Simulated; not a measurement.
## The self-interstitial Sc_i (6-fold void) in MgSc2S4 (Fd-3m) at charge +1

How does the lattice of MgSc2S4 (Fd-3m) respond to Sc_i (6-fold void) at charge +1, and which states lie at the filling edge? The model is a cell of 56 host atoms with 1 Sc put in.

Method: plane-wave PAW DFT, PBEsol; relaxation and single points of a defect supercell at fixed charge in a uniform background.

## 1. Set-up

The cell holds 57 atoms: 8 Mg, 17 Sc and 32 S. Its edges and angles: a = 10.581 Å, b = 10.581 Å, c = 10.581 Å, α = 90.0°, β = 90.0°, γ = 90.0°. It derives from MgSc2S4 (space group Fd-3m). Nearest the centre at fractional (0.250, 0.250, 0.008): Sc57 at 0.00 Å, S49 at 2.30 Å, S29 at 2.30 Å, S25 at 2.30 Å, S53 at 2.30 Å, Sc21 at 2.34 Å, Sc17 at 2.34 Å, Mg5 at 2.56 Å. The cell carries charge +1.

The host's dielectric constants go in as inputs: 6.61 for the electrons alone, 15.67 with the ions, from a response run on this crystal (DFPT, PBEsol) at that run's own cell.

The cell's shortest repeat is 10.6 Å.

## 2. Relaxation, PBEsol

Each atom starts 0.05 Å or so off its site in a random direction: a symmetric start keeps its symmetry, and would miss off-centre moves and Jahn–Teller distortions. Forces are taken at one point at (¼, ¼, ¼). The cell holds 1 electron fewer than the neutral one, with a uniform background that keeps it neutral on the whole.

The input, qp1.relax/input.yaml:

```yaml
crystal:
  lattice:
    - [10.58071308, 0.0, 0.0]
    - [0.0, 10.58071308, 0.0]
    - [0.0, 0.0, 10.58071308]
  atoms:
    - { symbol: Mg, position: [0.0, 0.0, 0.0] }
    - { symbol: Mg, position: [0.0, 0.5, 0.5] }
    - { symbol: Mg, position: [0.5, 0.0, 0.5] }
    - { symbol: Mg, position: [0.5, 0.5, 0.0] }
    - { symbol: Mg, position: [0.25, 0.25, 0.25] }
    - { symbol: Mg, position: [0.25, 0.75, 0.75] }
    - { symbol: Mg, position: [0.75, 0.25, 0.75] }
    - { symbol: Mg, position: [0.75, 0.75, 0.25] }
    - { symbol: Sc, position: [0.125, 0.125, 0.625] }
    - { symbol: Sc, position: [0.125, 0.625, 0.125] }
    - { symbol: Sc, position: [0.625, 0.125, 0.125] }
    - { symbol: Sc, position: [0.625, 0.625, 0.625] }
    - { symbol: Sc, position: [0.375, 0.375, 0.625] }
    - { symbol: Sc, position: [0.375, 0.875, 0.125] }
    - { symbol: Sc, position: [0.875, 0.375, 0.125] }
    - { symbol: Sc, position: [0.875, 0.875, 0.625] }
    - { symbol: Sc, position: [0.375, 0.125, 0.875] }
    - { symbol: Sc, position: [0.375, 0.625, 0.375] }
    - { symbol: Sc, position: [0.875, 0.125, 0.375] }
    - { symbol: Sc, position: [0.875, 0.625, 0.875] }
    - { symbol: Sc, position: [0.125, 0.375, 0.875] }
    - { symbol: Sc, position: [0.125, 0.875, 0.375] }
    - { symbol: Sc, position: [0.625, 0.375, 0.375] }
    - { symbol: Sc, position: [0.625, 0.875, 0.875] }
    - { symbol: S, position: [0.38308278, 0.11691722, 0.11691722] }
    - { symbol: S, position: [0.38308278, 0.61691722, 0.61691722] }
    - { symbol: S, position: [0.88308278, 0.11691722, 0.61691722] }
    - { symbol: S, position: [0.88308278, 0.61691722, 0.11691722] }
    - { symbol: S, position: [0.36691722, 0.36691722, 0.86691722] }
    - { symbol: S, position: [0.36691722, 0.86691722, 0.36691722] }
    - { symbol: S, position: [0.86691722, 0.36691722, 0.36691722] }
    - { symbol: S, position: [0.86691722, 0.86691722, 0.86691722] }
    - { symbol: S, position: [0.36691722, 0.13308278, 0.63308278] }
    - { symbol: S, position: [0.36691722, 0.63308278, 0.13308278] }
    - { symbol: S, position: [0.86691722, 0.13308278, 0.13308278] }
    - { symbol: S, position: [0.86691722, 0.63308278, 0.63308278] }
    - { symbol: S, position: [0.11691722, 0.11691722, 0.38308278] }
    - { symbol: S, position: [0.11691722, 0.61691722, 0.88308278] }
    - { symbol: S, position: [0.61691722, 0.11691722, 0.88308278] }
    - { symbol: S, position: [0.61691722, 0.61691722, 0.38308278] }
    - { symbol: S, position: [0.38308278, 0.38308278, 0.38308278] }
    - { symbol: S, position: [0.38308278, 0.88308278, 0.88308278] }
    - { symbol: S, position: [0.88308278, 0.38308278, 0.88308278] }
    - { symbol: S, position: [0.88308278, 0.88308278, 0.38308278] }
    - { symbol: S, position: [0.13308278, 0.36691722, 0.63308278] }
    - { symbol: S, position: [0.13308278, 0.86691722, 0.13308278] }
    - { symbol: S, position: [0.63308278, 0.36691722, 0.13308278] }
    - { symbol: S, position: [0.63308278, 0.86691722, 0.63308278] }
    - { symbol: S, position: [0.13308278, 0.13308278, 0.86691722] }
    - { symbol: S, position: [0.13308278, 0.63308278, 0.36691722] }
    - { symbol: S, position: [0.63308278, 0.13308278, 0.36691722] }
    - { symbol: S, position: [0.63308278, 0.63308278, 0.86691722] }
    - { symbol: S, position: [0.11691722, 0.38308278, 0.11691722] }
    - { symbol: S, position: [0.11691722, 0.88308278, 0.61691722] }
    - { symbol: S, position: [0.61691722, 0.38308278, 0.61691722] }
    - { symbol: S, position: [0.61691722, 0.88308278, 0.11691722] }
  supercell: [1, 1, 1]
  defects: [{ interstitial: { symbol: Sc, position: [0.25, 0.25, 0.007651] } }]
total_charge: 1
basis:
  ecutwfc: 420
  xc_grid: 2
hamiltonian:
  xc: pbesol
kpoints:
  mp_grid: { grid: [1, 1, 1], shift: [0.25, 0.25, 0.25] }
scf:
  occupations: { method: fixed }
  max_iter: 80
output:
  forces: true
  charged_corrections: { epsilon: 6.61, static_epsilon: 15.67 }
relax:
  f_tol: 0.02
  max_steps: 80
  random_displacement: { amplitude: 0.05, seed: 4532 }
checkpoint:
  write: "../qp1.relax.run"
  compress: false
  write_wavefunctions: true
  write_every: 100000
```

On the command line:

```sh
dft run input.yaml --threads 4 --pin off --max-ram 14131MiB --backend cpu --events-out ev --progress --plain --runs-dir out
```

Numbers of over 12 decimals in the logs are rounded to 6 here.

The program printed:

```text
[... repeated set-up lines and file paths are left out, and long positions are rounded to six places ...]
Engine: dft, aarch64-unknown-linux-gnu
Pseudopotentials: kind: paw
Pseudopotential: Mg, paw, valence charge 10, recommended cutoff 420 eV (normal), Mg.paw
Pseudopotential: Sc, paw, valence charge 11, recommended cutoff 420 eV (normal), Sc.paw
Pseudopotential: S, paw, valence charge 6, recommended cutoff 420 eV (normal), S.paw
Functional definition: PBEsol
  exchange = pbesol_x
  correlation = pbesol_c
Crystal: 57 atoms, lattice volume = 1184.527 Å³
Basis set: ecut = 420 eV, 23031 PW (Γ), exchange–correlation on 144×144×144 points (8 copies of the dense FFT grid, shifted against one another)
Bands: 286, of which v1, the nominal top of the filled ones, is band 229 counted from 1 (228 counted from 0)
Symmetry: 1 space group operations
k-points: 1
Non-local potential: Mg, projectors of the file, l = 0: 3, l = 1: 2, l = 2: 1
Non-local potential: Sc, projectors of the file, l = 0: 3, l = 1: 2, l = 2: 3, l = 3: 1
Non-local potential: S, projectors of the file, l = 0: 2, l = 1: 2, l = 2: 2
PAW form: soft (Blöchl's): semilocal exchange-correlation on the pseudo side does not see the compensation charge
PAW frozen core: Mg, regenerated for the run's functional, and the local potential with it (the file was generated under x = pbe(κ = 0.804, μ = 0.219515), c = pbe(β = 0.066725))
PAW frozen core: Sc, regenerated for the run's functional, and the local potential with it (the file was generated under x = pbe(κ = 0.804, μ = 0.219515), c = pbe(β = 0.066725))
PAW frozen core: S, regenerated for the run's functional, and the local potential with it (the file was generated under x = pbe(κ = 0.804, μ = 0.219515), c = pbe(β = 0.066725))
PAW one-centre angular grid: Mg, 110 points (default); XC on 64 Gauss nodes
PAW one-centre angular grid: Sc, 590 points (default); XC on 64 Gauss nodes
PAW one-centre angular grid: S, 110 points (default); XC on 64 Gauss nodes
Initial density: superposition of atomic densities (neutral atoms scaled as one to the charged cell's electrons: chi_scale 0, normalization atom), corrected by the library's trained network
Initial wavefunctions: pseudopotential atomic-orbital guess
Functional: x = pbesol(κ = 0.804, μ = 0.123457), c = pbesol(β = 0.046)
SCF iter   1: F=—  HF=-79611.464008 eV  |F-HF|=—  |Δ(HF+E_count)|=         —  Δρ=7.76e-3  dr2=1.22e0  ethr=1.77e-3  ⟨swp⟩=4.0  Hψ=761  notcnv=0  defer=54
preconditioner: auto → Resta (q_TF=auto, 2.329 Å⁻¹)  ε∞=6.4  [insulator: Δε(μ)=0.130 eV  Ē_g=7.458 eV  n_scr=250 (ndim 8)  ℏωp=17.3 eV  f_vac=0.020  ε∞_Penn≈6.4]
SCF iter   2: F=—  HF=-79611.201841 eV  |F-HF|=—  |Δ(HF+E_count)|=   2.62e-1  Δρ=3.22e-3  dr2=1.28e-1  ethr=2.67e-4  ⟨swp⟩=2.0  Hψ=440  notcnv=0  defer=55
SCF iter   3: F=—  HF=-79611.171794 eV  |F-HF|=—  |Δ(HF+E_count)|=   3.00e-2  Δρ=1.44e-3  dr2=3.23e-2  ethr=2.80e-5  ⟨swp⟩=3.0  Hψ=451  notcnv=0  defer=55
SCF iter   4: F=—  HF=-79611.169459 eV  |F-HF|=—  |Δ(HF+E_count)|=   2.34e-3  Δρ=1.78e-3  dr2=5.74e-2  ethr=7.05e-6  ⟨swp⟩=3.0  Hψ=456  notcnv=0  defer=55
SCF iter   5: F=—  HF=-79611.166751 eV  |F-HF|=—  |Δ(HF+E_count)|=   2.71e-3  Δρ=1.10e-3  dr2=2.06e-2  ethr=7.05e-6  ⟨swp⟩=3.0  Hψ=367  notcnv=0  defer=55
SCF iter   6: F=—  HF=-79611.165884 eV  |F-HF|=—  |Δ(HF+E_count)|=   8.67e-4  Δρ=2.29e-4  dr2=8.74e-4  ethr=4.49e-6  ⟨swp⟩=2.0  Hψ=236  notcnv=0  defer=55
SCF iter   7: F=—  HF=-79611.166592 eV  |F-HF|=—  |Δ(HF+E_count)|=   7.08e-4  Δρ=9.24e-5  dr2=1.60e-4  ethr=1.91e-7  ⟨swp⟩=2.0  Hψ=417  notcnv=0  defer=55
SCF iter   8: F=—  HF=-79611.166593 eV  |F-HF|=—  |Δ(HF+E_count)|=   1.31e-6  Δρ=3.66e-5  dr2=1.76e-5  ethr=3.48e-8  ⟨swp⟩=2.0  Hψ=413  notcnv=0  defer=55
SCF iter   9: F=-79611.166599 eV  HF=-79611.166598 eV  |F-HF|=7.81e-7  |Δ(HF+E_count)|=   5.33e-6  Δρ=1.27e-5  dr2=2.70e-6  ethr=2.18e-9  ⟨swp⟩=5.0  Hψ=878  notcnv=0
SCF 1 converged in 9 iterations: F = -79611.166599 eV  dr2 = 2.70e-6
  greatest PAW one-centre occupation: 1.000 electrons in one spin orbital (limit 2), on the Mg atom at site 4 (counted from 0), in its partial waves of l = 0
relax step   1: F+E_penalty+E_count = -79611.16659908 eV  Δ(F+E_penalty+E_count) = +0.000e0 eV  max|allowed force component| = 2.924e0 eV/Å  Δτ_max = 0.0000 Å  (9 SCF iters, dr2 threshold 1.00e-5 eV, accepted)
[... the SCF cycles and remarks between the steps are left out from here to the last step ...]
relax step   2: F+E_penalty+E_count = -79613.76453567 eV  Δ(F+E_penalty+E_count) = -2.598e0 eV  max|allowed force component| = 1.511e0 eV/Å  Δτ_max = 0.1908 Å  (10 SCF iters, dr2 threshold 1.00e-4 eV, accepted)
relax step   3: F+E_penalty+E_count = -79614.55343935 eV  Δ(F+E_penalty+E_count) = -7.889e-1 eV  max|allowed force component| = 6.064e-1 eV/Å  Δτ_max = 0.1948 Å  (8 SCF iters, dr2 threshold 1.00e-4 eV, accepted)
relax step   4: F+E_penalty+E_count = -79614.77414325 eV  Δ(F+E_penalty+E_count) = -2.207e-1 eV  max|allowed force component| = 2.594e-1 eV/Å  Δτ_max = 0.2000 Å  (19 SCF iters, dr2 threshold 5.93e-5 eV, accepted)
relax step   5: F+E_penalty+E_count = -79614.83768954 eV  Δ(F+E_penalty+E_count) = -6.355e-2 eV  max|allowed force component| = 2.479e-1 eV/Å  Δτ_max = 0.0874 Å  (8 SCF iters, dr2 threshold 1.08e-5 eV, accepted)
relax step   6: F+E_penalty+E_count = -79614.88480073 eV  Δ(F+E_penalty+E_count) = -4.711e-2 eV  max|allowed force component| = 6.049e-1 eV/Å  Δτ_max = 0.1963 Å  (9 SCF iters, dr2 threshold 1.12e-5 eV, accepted)
relax step   7: F+E_penalty+E_count = -79614.95438892 eV  Δ(F+E_penalty+E_count) = -6.959e-2 eV  max|allowed force component| = 3.930e-1 eV/Å  Δτ_max = 0.0484 Å  (6 SCF iters, dr2 threshold 1.00e-4 eV, accepted)
relax step   8: F+E_penalty+E_count = -79615.06767289 eV  Δ(F+E_penalty+E_count) = -1.133e-1 eV  max|allowed force component| = 2.878e-1 eV/Å  Δτ_max = 0.2000 Å  (7 SCF iters, dr2 threshold 6.52e-5 eV, accepted)
relax step   9: F+E_penalty+E_count = -79615.14902587 eV  Δ(F+E_penalty+E_count) = -8.135e-2 eV  max|allowed force component| = 1.542e-1 eV/Å  Δτ_max = 0.1960 Å  (7 SCF iters, dr2 threshold 3.50e-5 eV, accepted)
relax step  10: F+E_penalty+E_count = -79615.15718125 eV  Δ(F+E_penalty+E_count) = -8.155e-3 eV  max|allowed force component| = 2.089e-1 eV/Å  Δτ_max = 0.1375 Å  (8 SCF iters, dr2 threshold 6.83e-6 eV, accepted)
relax step  11: F+E_penalty+E_count = -79615.16846205 eV  Δ(F+E_penalty+E_count) = -1.128e-2 eV  max|allowed force component| = 4.984e-2 eV/Å  Δτ_max = 0.0434 Å  (6 SCF iters, dr2 threshold 1.25e-5 eV, accepted)
[...]
relax step  23: F+E_penalty+E_count = -79615.56965327 eV  Δ(F+E_penalty+E_count) = -4.081e-2 eV  max|allowed force component| = 2.102e-1 eV/Å  Δτ_max = 0.1980 Å  (9 SCF iters, dr2 threshold 4.92e-6 eV, accepted)
relax step  24: F+E_penalty+E_count = -79615.63113900 eV  Δ(F+E_penalty+E_count) = -6.149e-2 eV  max|allowed force component| = 2.623e-1 eV/Å  Δτ_max = 0.1950 Å  (8 SCF iters, dr2 threshold 3.05e-5 eV, accepted)
relax step  25: F+E_penalty+E_count = -79615.68936111 eV  Δ(F+E_penalty+E_count) = -5.822e-2 eV  max|allowed force component| = 3.039e-1 eV/Å  Δτ_max = 0.1951 Å  (8 SCF iters, dr2 threshold 6.88e-5 eV, accepted)
relax step  26: F+E_penalty+E_count = -79615.73393448 eV  Δ(F+E_penalty+E_count) = -4.457e-2 eV  max|allowed force component| = 2.651e-1 eV/Å  Δτ_max = 0.1436 Å  (7 SCF iters, dr2 threshold 9.24e-5 eV, accepted)
relax step  27: F+E_penalty+E_count = -79615.83142897 eV  Δ(F+E_penalty+E_count) = -9.749e-2 eV  max|allowed force component| = 3.507e-1 eV/Å  Δτ_max = 0.1950 Å  (7 SCF iters, dr2 threshold 5.35e-5 eV, accepted)
relax step  28: F+E_penalty+E_count = -79615.94860362 eV  Δ(F+E_penalty+E_count) = -1.172e-1 eV  max|allowed force component| = 3.717e-1 eV/Å  Δτ_max = 0.1950 Å  (7 SCF iters, dr2 threshold 9.36e-5 eV, accepted)
relax step  29: F+E_penalty+E_count = -79616.10382675 eV  Δ(F+E_penalty+E_count) = -1.552e-1 eV  max|allowed force component| = 5.155e-1 eV/Å  Δτ_max = 0.1950 Å  (9 SCF iters, dr2 threshold 1.00e-4 eV, accepted)
relax step  30: F+E_penalty+E_count = -79616.34927529 eV  Δ(F+E_penalty+E_count) = -2.454e-1 eV  max|allowed force component| = 6.809e-1 eV/Å  Δτ_max = 0.1951 Å  (8 SCF iters, dr2 threshold 1.00e-4 eV, accepted)
relax step  31: F+E_penalty+E_count = -79616.65008964 eV  Δ(F+E_penalty+E_count) = -3.008e-1 eV  max|allowed force component| = 6.025e-1 eV/Å  Δτ_max = 0.1949 Å  (7 SCF iters, dr2 threshold 1.00e-4 eV, accepted)
relax step  32: F+E_penalty+E_count = -79616.97019628 eV  Δ(F+E_penalty+E_count) = -3.201e-1 eV  max|allowed force component| = 3.445e-1 eV/Å  Δτ_max = 0.1951 Å  (6 SCF iters, dr2 threshold 1.00e-4 eV, accepted)
relax step  33: F+E_penalty+E_count = -79617.17976077 eV  Δ(F+E_penalty+E_count) = -2.096e-1 eV  max|allowed force component| = 2.280e-1 eV/Å  Δτ_max = 0.2000 Å  (7 SCF iters, dr2 threshold 3.88e-5 eV, accepted)
relax step  34: F+E_penalty+E_count = -79617.23071336 eV  Δ(F+E_penalty+E_count) = -5.095e-2 eV  max|allowed force component| = 1.183e-1 eV/Å  Δτ_max = 0.1247 Å  (7 SCF iters, dr2 threshold 1.70e-5 eV, accepted)
relax step  35: F+E_penalty+E_count = -79617.23625900 eV  Δ(F+E_penalty+E_count) = -5.546e-3 eV  max|allowed force component| = 6.337e-2 eV/Å  Δτ_max = 0.0468 Å  (7 SCF iters, dr2 threshold 3.77e-6 eV, accepted)
relax step  36: F+E_penalty+E_count = -79617.23794913 eV  Δ(F+E_penalty+E_count) = -1.690e-3 eV  max|allowed force component| = 1.761e-2 eV/Å  Δτ_max = 0.0082 Å  (6 SCF iters, dr2 threshold 1.08e-6 eV, accepted)
iter 1 solved again at ethr=2.07e-10 eV; its pass at ethr=3.10e-3 eV (dr2=9.48e-7 eV) is discarded
SCF iter   1: F=—  HF=-79617.238247 eV  |F-HF|=—  |Δ(HF+E_count)|=         —  Δρ=6.11e-6  dr2=9.52e-7  ethr=2.07e-10  ⟨swp⟩=1.0  Hψ=698  notcnv=0  defer=52
SCF iter   2: F=—  HF=-79617.237950 eV  |F-HF|=—  |Δ(HF+E_count)|=   2.97e-4  Δρ=3.88e-6  dr2=4.43e-7  ethr=2.07e-10  ⟨swp⟩=3.0  Hψ=464  notcnv=0  defer=52
SCF iter   3: F=-79617.237950 eV  HF=-79617.237950 eV  |F-HF|=1.33e-8  |Δ(HF+E_count)|=   1.38e-8  Δρ=2.05e-6  dr2=9.86e-8  ethr=2.18e-11  ⟨swp⟩=3.0  Hψ=986  notcnv=0
SCF 37 converged in 3 iterations: F = -79617.237950 eV  dr2 = 9.86e-8
relax step  37: F+E_penalty+E_count = -79617.23794974 eV  Δ(F+E_penalty+E_count) = -6.053e-7 eV  max|allowed force component| = 1.767e-2 eV/Å  Δτ_max = 0.0000 Å  (3 SCF iters, accepted)
NSCF: frozen V_eff on 1 k-points
the band table was solved once a step of the walk had ended and its energy, with any forces and stress, was formed, with the checks that follow a solve (1231 applications of the Hamiltonian). They found nothing against the state; [...]
SCF converged after 3 iterations
Free energy (F): -79617.237950 eV
Harris-Foulkes:  -79617.237950 eV  (|F-HF|=1.33e-8)
Internal energy: -79617.237950 eV  (E = F + TS)
E sigma→0 (E₀):  -79617.237950 eV
Fermi energy:    7.876755 eV
--- Per-component energies (eV) ---
  E_band       = -5898.637116
  E_kinetic    = 8493.269717
  E_local      = -34126.607225  (includes V_loc(G=0)·N_el)
  E_nonlocal   = 3057.797847
  E_hartree    = 12158.661850
  E_xc         = -5094.308829
  E_vxc        = -5321.287695  (∫ρ·V_xc dr)
  E_paw        = -36772.733903  (= ΣΔE_a)
  E_vpaw       = -2319.134398  (= ΣTr[D̂ρ^β])
  E_aug_tail   = 0.000203  (compensation charges beyond the density's cutoff)
  E_ewald      = -27337.964311
  E_core_change = 4.646701  (= ΣΔE_core)
  E_smearing   = -0.000000  (= −TS)
  E_closure    = -0.000000  (closes the sum)
  E_deformation_potential = 13.851347  (in the stress; not in F)
  Σ components = -79617.237950   (vs F -79617.237950, Δ=0.00e0)
--- Forces (eV/Å), atoms counted from 1 ---
  atom   1  Mg     0.00059298    -0.00522835    -0.00113856
  atom   2  Mg     0.00309533     0.00482089     0.00362325
  [... 1 atom left out ...]
  atom   4  Mg    -0.00231541     0.00122564    -0.00097265
  atom   5  Mg     0.00363210    -0.00557235    -0.00174645
  [... 11 atoms left out ...]
  atom  17  Sc     0.00436244    -0.00626793    -0.00253337
  [... 3 atoms left out ...]
  atom  21  Sc    -0.00056193     0.01315766     0.00153851
  [... 3 atoms left out ...]
  atom  25  S     -0.00041627     0.00693933     0.00220184
  [... 3 atoms left out ...]
  atom  29  S     -0.00100359    -0.00400381     0.00053272
  [... 19 atoms left out ...]
  atom  49  S      0.00022798    -0.00087554     0.00072720
  [... 3 atoms left out ...]
  atom  53  S      0.00250197    -0.00452672     0.00358421
  [... 3 atoms left out ...]
  atom  57  Sc    -0.00187150     0.00598298     0.00130004
  max |Σ_I F_I| component: 9.20e-5 eV/Å
--- Charged-cell corrections in eV (Makov–Payne, q = +1.000 e, ε = 15.670) ---
  F (periodic)     = -79617.237950  (uncorrected; the corrections below are reported, never added to it)
  E_corr1          = +0.123209  (monopole, q²α_M/2εL)
  F Makov-Payne    = -79617.114741  (F + E_corr1; no measured alignment; for a localised charge, not one spread in a band: unchecked)
  no potential alignment in this run, which stands beside a crystal: run the host's input off dft write-host-input, and read the two finished runs by dft place-levels (neither reads a slab, a wire or a sheet, whose cell leaves a vacuum)
--- Band table (eV) ---
  k-point 0: bands = ["-68.6779", "-68.2088", "-68.1319", "-68.0351", [... 278 left out ...] "10.1751", "10.2912", "10.3245", "10.3530"]
--- Relaxed structure (37 steps of the walk, 37 accepted, 0 SCFs on fresh bases) ---
  F+E_penalty+E_count = -79617.23794974 eV   max|allowed force component| = 1.767e-2 eV/Å
  atoms:
    - { symbol: Mg, position: [0.002769, -0.000451, -0.000816] }
    - { symbol: Mg, position: [-0.014763, 0.511287, 0.510085] }
    [... 1 atom left out ...]
    - { symbol: Mg, position: [0.518758, 0.514181, -0.022277] }
    - { symbol: Mg, position: [0.139408, 0.336839, 0.355414] }
    [... 11 atoms left out ...]
    - { symbol: Sc, position: [0.373400, 0.117921, 0.872491] }
    [... 3 atoms left out ...]
    - { symbol: Sc, position: [0.122533, 0.370440, 0.869296] }
    [... 3 atoms left out ...]
    - { symbol: S, position: [0.376610, 0.114860, 0.118138] }
    [... 3 atoms left out ...]
    - { symbol: S, position: [0.367908, 0.365054, 0.877549] }
    [... 19 atoms left out ...]
    - { symbol: S, position: [0.132381, 0.130871, 0.860843] }
    [... 3 atoms left out ...]
    - { symbol: S, position: [0.120058, 0.370411, 0.118382] }
    [... 3 atoms left out ...]
    - { symbol: Sc, position: [0.361942, 0.350050, 0.132469] }
```

Wall time 9 min (4 threads of Arm Neoverse V1, shared host); peak memory 2 GiB.

Relaxation path (22 of 37):

```csv
step,energy less that of the first step (eV),largest force component (eV/Å)
1,0.0000,2.9236
3,-3.3868,0.6064
4,-3.6075,0.2594
6,-3.7182,0.6049
8,-3.9011,0.2878
10,-3.9906,0.2089
11,-4.0019,0.0498
13,-4.0072,0.0290
15,-4.0164,0.0872
16,-4.0444,0.1693
18,-4.1868,0.2177
20,-4.3291,0.1944
22,-4.3622,0.1064
23,-4.4031,0.2102
25,-4.5228,0.3039
27,-4.6648,0.3507
28,-4.7820,0.3717
30,-5.1827,0.6809
32,-5.8036,0.3445
34,-6.0641,0.1183
35,-6.0697,0.0634
37,-6.0714,0.0177
```

The atoms that moved most (Å, from the sites as typed, ahead of the random displacement, the mean shift of all atoms taken out):

```csv
atom,dx,dy,dz,length
Sc57,1.187,1.057,1.323,2.068
Mg5,-1.167,0.918,1.117,1.858
Mg4,0.201,0.149,-0.234,0.343
S34,0.007,-0.243,-0.053,0.249
Mg2,-0.153,0.118,0.109,0.222
S50,-0.002,-0.205,-0.041,0.209
S52,0.090,0.098,-0.133,0.189
S45,-0.005,-0.028,-0.172,0.174
```

The largest force component ends at 0.0177 eV/Å, within the tolerance of 0.02 eV/Å. The energy fell by 6.07 eV, counted from the randomly displaced start.

Neighbours of Sc57 at the end:

```csv
atom,distance (Å)
S25,2.498
S53,2.573
S41,2.573
S29,2.703
S47,2.718
S34,2.754
Mg4,2.907
Mg5,3.336
```

(Continued in part 2 of 2.)

[Logs are printed without paths, hosts, clocks, repeated set-up lines and the standing remarks that a program may print on its own settings, such as how far it seeks lower states.]

[Hosts, paths, dates, database ids (printed as entryN), source tags and the programs' standing remarks are cut or masked in the printed files.]

[A defect's name tells the site on which it was built; relaxed atoms can leave that site.]

[For some hosts the program warned that the k-mesh of the response run may be too coarse for force constants and the static dielectric constant; such warnings are not shown here.]
